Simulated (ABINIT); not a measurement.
# Quasiparticle gap of InP (F-43m) in ABINIT

Aim: the G0W0 gap of InP (F-43m) on LDA, step by step.

Method: LDA and many-body steps on it, plane waves, in ABINIT 10.8.3.

## 1. The structure

The structure is cubic, space group F-43m (No. 216). Conventional cell: a = 5.869 Å, b = 5.869 Å, c = 5.869 Å, α = 90.00°, β = 90.00°, γ = 90.00°. Nearest to In lie 4 P at 2.54 Å. Nearest to P lie 4 In at 2.54 Å. Farther neighbours are not listed.

As a file:

```cif
data_structure
_symmetry_space_group_name_H-M 'F-43m'
_symmetry_Int_Tables_number 216
_cell_length_a 5.8687
_cell_length_b 5.8687
_cell_length_c 5.8687
_cell_angle_alpha 90.000
_cell_angle_beta 90.000
_cell_angle_gamma 90.000
_cell_volume 202.13
loop_
_atom_site_label
_atom_site_type_symbol
_atom_site_symmetry_multiplicity
_atom_site_Wyckoff_symbol
_atom_site_fract_x
_atom_site_fract_y
_atom_site_fract_z
_atom_site_occupancy
In1 In 4 a 0.00000 0.00000 0.00000 1
P1 P 4 d 0.25000 0.25000 0.75000 1
```

The cell and positions come from the Crystallography Open Database and are kept as given unless a step says otherwise.

## 2. Ground state

This step: ABINIT 10.8.3; DFT, LDA, plane waves, norm-conserving pseudopotentials.

The ground-state density comes first.

Contents of run.abi:

```
acell 3*1.0 Angstrom
rprim 
  -0.000000000000 2.934350000000 2.934350000000
  2.934350000000 -0.000000000000 2.934350000000
  2.934350000000 2.934350000000 -0.000000000000
ntypat 2
znucl 49 15
natom 2
typat 1 2
xred 
  0.000000000000 0.000000000000 0.000000000000
  0.250000000000 0.250000000000 0.250000000000
pp_dirpath "pseudos"
pseudos "In.upf, P.upf"
ecut 33
ngkpt 6 6 6
nshiftk 1
shiftk 0 0 0
kptopt 1
chksymbreak 0
nband 18
occopt 1
tolvrs 1e-10
nstep 60
prtwf 0
indata_prefix "in"
outdata_prefix "out"
tmpdata_prefix "tmp"
```

Command:

```
OMP_NUM_THREADS=1 mpirun -n 4 abinit run.abi > log
```

Numbers of over 12 decimals in the logs are rounded to 6 here.

Output:

```text
.Version 10.8.3 of ABINIT. v10.8.2 released Aug 2026.

 Symmetries : space group F-4 3 m (#216); Bravais cF (face-center cubic)
================================================================================
 Values of the parameters that define the memory need of the present run
     intxc =       0    ionmov =       0      iscf =       7    lmnmax =       6
     lnmax =       6     mgfft =      45  mpssoang =       3    mqgrid =    3001
     natom =       2  nloc_mem =       1    nspden =       1   nspinor =       1
    nsppol =       1      nsym =      24    n1xccc =    2501    ntypat =       2
    occopt =       1   xclevel =       1
-    mband =          18        mffmem =           1         mkmem =           4
       mpw =        3104          nfft =       91125          nkpt =          16
================================================================================
  Rough estimation (10% accuracy) of disk space for files :
================================================================================

--------------------------------------------------------------------------------
------------- Echo of variables that govern the present computation ------------
--------------------------------------------------------------------------------
 -outvars: echo values of preprocessed input variables --------
            acell      1.8897261259E+00  1.8897261259E+00  1.8897261259E+00 Bohr

      chksymbreak           0
             ecut      3.30000000E+01 Hartree
-          fftalg         312

              ixc       -1012
              kpt      0.00000000E+00  0.00000000E+00  0.00000000E+00
                       1.66666667E-01  0.00000000E+00  0.00000000E+00
                       3.33333333E-01  0.00000000E+00  0.00000000E+00
                       5.00000000E-01  0.00000000E+00  0.00000000E+00
                       1.66666667E-01  1.66666667E-01  0.00000000E+00
                       3.33333333E-01  1.66666667E-01  0.00000000E+00
                       5.00000000E-01  1.66666667E-01  0.00000000E+00
                      -3.33333333E-01  1.66666667E-01  0.00000000E+00
                      -1.66666667E-01  1.66666667E-01  0.00000000E+00
   [... 5 further rows ...]
                      -3.33333333E-01  3.33333333E-01  1.66666667E-01
                      -3.33333333E-01  5.00000000E-01  1.66666667E-01
         kptrlatt        6    0    0      0    6    0      0    0    6
          kptrlen      4.70518853E+01
P           mkmem           4
            natom           2
            nband          18
            ngfft          45      45      45
             nkpt          16
            nstep          60
             nsym          24
           ntypat           2
              occ      2.000000  2.000000  2.000000  2.000000  2.000000  2.000000
                       2.000000  2.000000  2.000000  2.000000  2.000000  2.000000
                       2.000000  0.000000  0.000000  0.000000  0.000000  0.000000
            prtwf           0
            rprim     -0.0000000000E+00  2.9343500000E+00  2.9343500000E+00
[...]
spgroup         216

           tolvrs      1.00000000E-10

             xred      0.0000000000E+00  0.0000000000E+00  0.0000000000E+00
[...]
znucl       49.00000   15.00000

================================================================================

 chkinp: Checking input parameters for consistency.

================================================================================
== DATASET  1 ==================================================================
-   mpi_nproc: 4, omp_nthreads: 1 (-1 if OMP is not activated)

--- !DatasetInfo
iteration_state: {dtset: 1, }
dimensions: {natom: 2, nkpt: 16, mband: 18, nsppol: 1, nspinor: 1, nspden: 1, mpw: 3104, }
cutoff_energies: {ecut:  33.0, pawecutdg:  -1.0, }
electrons: {nelect:   2.60000000E+01, charge:   0.00000000E+00, occopt:   1.00000000E+00, tsmear:   1.00000000E-02, }

 Real(R)+Recip(G) space primitive vectors, cartesian coordinates (Bohr,Bohr^-1):
 R(1)=  0.0000000  5.5451179  5.5451179  G(1)= -0.0901694  0.0901694  0.0901694
 R(2)=  5.5451179  0.0000000  5.5451179  G(2)=  0.0901694 -0.0901694  0.0901694
 R(3)=  5.5451179  5.5451179  0.0000000  G(3)=  0.0901694  0.0901694 -0.0901694
 Unit cell volume ucvol=  3.4100625E+02 bohr^3
 Angles (23,13,12)=  6.00000000E+01  6.00000000E+01  6.00000000E+01 degrees

 getcut: wavevector=  0.0000  0.0000  0.0000  ngfft=  45  45  45
         ecut(hartree)=     33.000   => boxcut(ratio)=   2.16973

--- Pseudopotential description ------------------------------------------------
- In Generated using ONCVPSP code by D. R. Hamann
- 49.00000  21.00000  180309                  znucl, zion, pspdat
12 -1012 2 -1 1894                            pspcod,pspxc,lmax,lloc,mmax
     nproj     2     2     2
  pspatm : epsatm=   33.93291270
         --- l  ekb(1:nproj) -->
[...]
pspatm: atomic psp has been read  and splines computed

- P Generated using ONCVPSP code by D. R. Hamann
- 15.00000   5.00000  180309                  znucl, zion, pspdat
12 -1012 2 -1 1298                            pspcod,pspxc,lmax,lloc,mmax
     nproj     2     2     2
  pspatm : epsatm=    7.03163270
         --- l  ekb(1:nproj) -->
[...]
2   -3.024864   -0.802189
 pspatm: atomic psp has been read  and splines computed

   1.06507818E+03                                ecore*ucvol(ha*bohr**3)
--------------------------------------------------------------------------------

_setup2: Arith. and geom. avg. npw (full set) are    3085.792    3085.771

================================================================================

--- !BeginCycle
iteration_state: {dtset: 1, }
solver: {iscf: 7, nstep: 60, nline: 4, wfoptalg: 0, }
tolerances: {tolvrs: 1.00E-10, }

     iter   Etot(hartree)      deltaE(h)  residm     vres2
 ETOT  1  -205.97483694696    -2.060E+02 2.459E-01 1.666E+02
 ETOT  2  -206.31565769344    -3.408E-01 6.932E-03 1.653E+01
 ETOT  3  -206.31810961554    -2.452E-03 1.166E-02 4.994E-01
 ETOT  4  -206.31816287813    -5.326E-05 1.054E-03 4.534E-02
 ETOT  5  -206.31817259573    -9.718E-06 3.582E-04 8.230E-03
 ETOT  6  -206.31817477819    -2.182E-06 2.198E-05 1.135E-04
 ETOT  7  -206.31817478924    -1.105E-08 8.984E-06 1.221E-06
 ETOT  8  -206.31817478943    -1.887E-10 5.675E-07 6.019E-08
 ETOT  9  -206.31817478945    -1.512E-11 2.331E-07 3.823E-09
 ETOT 10  -206.31817478944     9.720E-12 1.511E-08 4.905E-12

 At SCF step   10       vres2   =  4.91E-12 < tolvrs=  1.00E-10 =>converged.

 Cartesian components of stress tensor (hartree/bohr^3)
  sigma(1 1)=  1.87931487E-04  sigma(3 2)=  0.00000000E+00
  sigma(2 2)=  1.87931487E-04  sigma(3 1)=  0.00000000E+00
  sigma(3 3)=  1.87931487E-04  sigma(2 1)=  0.00000000E+00

--- !ResultsGS
iteration_state: {dtset: 1, }
comment   : Summary of ground state results
lattice_vectors:
- [ -0.0000000,   5.5451179,   5.5451179, ]
- [  5.5451179,  -0.0000000,   5.5451179, ]
- [  5.5451179,   5.5451179,  -0.0000000, ]
lattice_lengths: [   7.84198,    7.84198,    7.84198, ]
lattice_angles: [ 60.000,  60.000,  60.000, ] # degrees, (23, 13, 12)
lattice_volume:   3.4100625E+02
convergence: {deltae:  9.720E-12, res2:  4.905E-12, residm:  1.511E-08, diffor: null, }
etotal    :  -2.06318175E+02
entropy   :   0.00000000E+00
fermie    :   1.74074826E-01
cartesian_stress_tensor: # hartree/bohr^3
- [  1.87931487E-04,   0.00000000E+00,   0.00000000E+00, ]
- [  0.00000000E+00,   1.87931487E-04,   0.00000000E+00, ]
- [  0.00000000E+00,   0.00000000E+00,   1.87931487E-04, ]
pressure_GPa:  -5.5291E+00
xred      :
- [  0.0000E+00,   0.0000E+00,   0.0000E+00, In]
- [  2.5000E-01,   2.5000E-01,   2.5000E-01,  P]
cartesian_forces: # hartree/bohr
- [ -0.00000000E+00,  -0.00000000E+00,  -0.00000000E+00, ]
- [ -0.00000000E+00,  -0.00000000E+00,  -0.00000000E+00, ]
force_length_stats: {min:   0.00000000E+00, max:   0.00000000E+00, mean:   0.00000000E+00, }

 Integrated electronic density in atomic spheres:
 ------------------------------------------------
 Atom  Sphere_radius  Integrated_density
    1        2.00000         17.83909891
    2        2.00000          2.75334687
================================================================================

 ----iterations are completed or convergence reached----

 Mean square residual over all n,k,spin=   10.062E-11; max=  15.108E-09
 reduced coordinates (array xred) for    2 atoms
       0.000000000000      0.000000000000      0.000000000000
       0.250000000000      0.250000000000      0.250000000000
 rms dE/dt=  0.0000E+00; max dE/dt=  0.0000E+00; dE/dt below (all hartree)
    1       0.000000000000      0.000000000000      0.000000000000
    2       0.000000000000      0.000000000000      0.000000000000

 cartesian coordinates (angstrom) at end:
    1      0.000000     0.000000     0.000000
    2      1.467175     1.467175     1.467175

 cartesian forces (hartree/bohr) at end:
    1     -0.000000    -0.000000    -0.000000
    2     -0.000000    -0.000000    -0.000000
 frms,max,avg= 0.0000000E+00 0.0000000E+00   0.000E+00  0.000E+00  0.000E+00 h/b

 cartesian forces (eV/Angstrom) at end:
    1     -0.000000    -0.000000    -0.000000
    2     -0.000000    -0.000000    -0.000000
 frms,max,avg= 0.0000000E+00 0.0000000E+00   0.000E+00  0.000E+00  0.000E+00 e/A
 length scales=  1.889726125908  1.889726125908  1.889726125908 bohr
              =  1.000000000000  1.000000000000  1.000000000000 angstroms
 prteigrs : about to open file out_EIG
 Fermi (or HOMO) energy (hartree) =   0.17407   Average Vxc (hartree)=  -0.36049
 Eigenvalues (hartree) for nkpt=  16  k points:
 kpt#   1, nband= 18, wtk=  0.00463, kpt=  0.0000  0.0000  0.0000 (reduced coord)
  -4.04219   -2.52030   -2.52030   -2.52030   -0.34687   -0.34687   -0.34687   -0.34129
  -0.34129   -0.24972    0.17407    0.17407    0.17407    0.19088    0.31951    0.31951
   0.31951    0.47740
 prteigrs : prtvol=0 or 1, do not print more k-points.

--- !EnergyTerms
iteration_state     : {dtset: 1, }
comment             : Components of total free energy in Hartree
kinetic             :  7.00328815073717E+01
hartree             :  7.44498485263649E+01
xc                  : -2.99339727440290E+01
Ewald energy        : -1.03918092430690E+02
psp_core            :  3.12333917428224E+00
local_psp           : -2.03934287722262E+02
non_local_psp       : -1.61378911004735E+01
total_energy        : -2.06318174789436E+02
total_energy_eV     : -5.61420354376116E+03
band_energy         : -2.66217646228875E+01

 Cartesian components of stress tensor (hartree/bohr^3)
  sigma(1 1)=  1.87931487E-04  sigma(3 2)=  0.00000000E+00
  sigma(2 2)=  1.87931487E-04  sigma(3 1)=  0.00000000E+00
  sigma(3 3)=  1.87931487E-04  sigma(2 1)=  0.00000000E+00

-Cartesian components of stress tensor (GPa)         [Pressure= -5.5291E+00 GPa]
- sigma(1 1)=  5.52913523E+00  sigma(3 2)=  0.00000000E+00
- sigma(2 2)=  5.52913523E+00  sigma(3 1)=  0.00000000E+00
- sigma(3 3)=  5.52913523E+00  sigma(2 1)=  0.00000000E+00

== END DATASET(S) ==============================================================
================================================================================

 -outvars: echo values of variables after computation  --------
           etotal     -2.0631817479E+02
            nband          18
             nkpt          16
          spgroup         216
 [... the other variables as echoed above ...]

 Calculation completed.
```

It took 10 s on 4 MPI ranks of Arm Neoverse V2, shared host; peak memory 0.31 GiB; 41 s of CPU time.

This step gave:

| Property | Result |
| --- | --- |
| total energy | -5614.2035 eV |
| gap | 0.4574 eV |
| k of the valence top | 0, 0, 0 |
| k of the conduction bottom | 0, 0, 0 |
| least direct gap | 0.4574 eV |
| pressure | -5.529 GPa |

The gap is direct, at Γ.

The cutoff was set for levels, not for stress, so the pressure can be off by some GPa.

[end of part 1 of 3]

[Paths, hosts, dates, memory and timing lines, banners, echoed tables and standing remarks are left out of the program output.]

[Logs are printed without paths, hosts, clocks, repeated set-up lines and the standing remarks that a program may print on its own settings, such as how far it seeks lower states.]

[Runs of the session that timed out or met a known fault of the program may be left out.]

[Hosts, paths, dates, database ids (printed as entryN), source tags and the programs' standing remarks are cut or masked in the printed files.]

[G0W0 gaps are taken among the corrected bands and points alone; a level outside them can change the order at an edge.]

[Where the unnamed code stands beside ABINIT at settings called matched, ABINIT's density can come from a denser mesh and the files from another edition; pairs whose starting gaps differed by over 0.03 eV were left out, so agreement reads better than it is.]
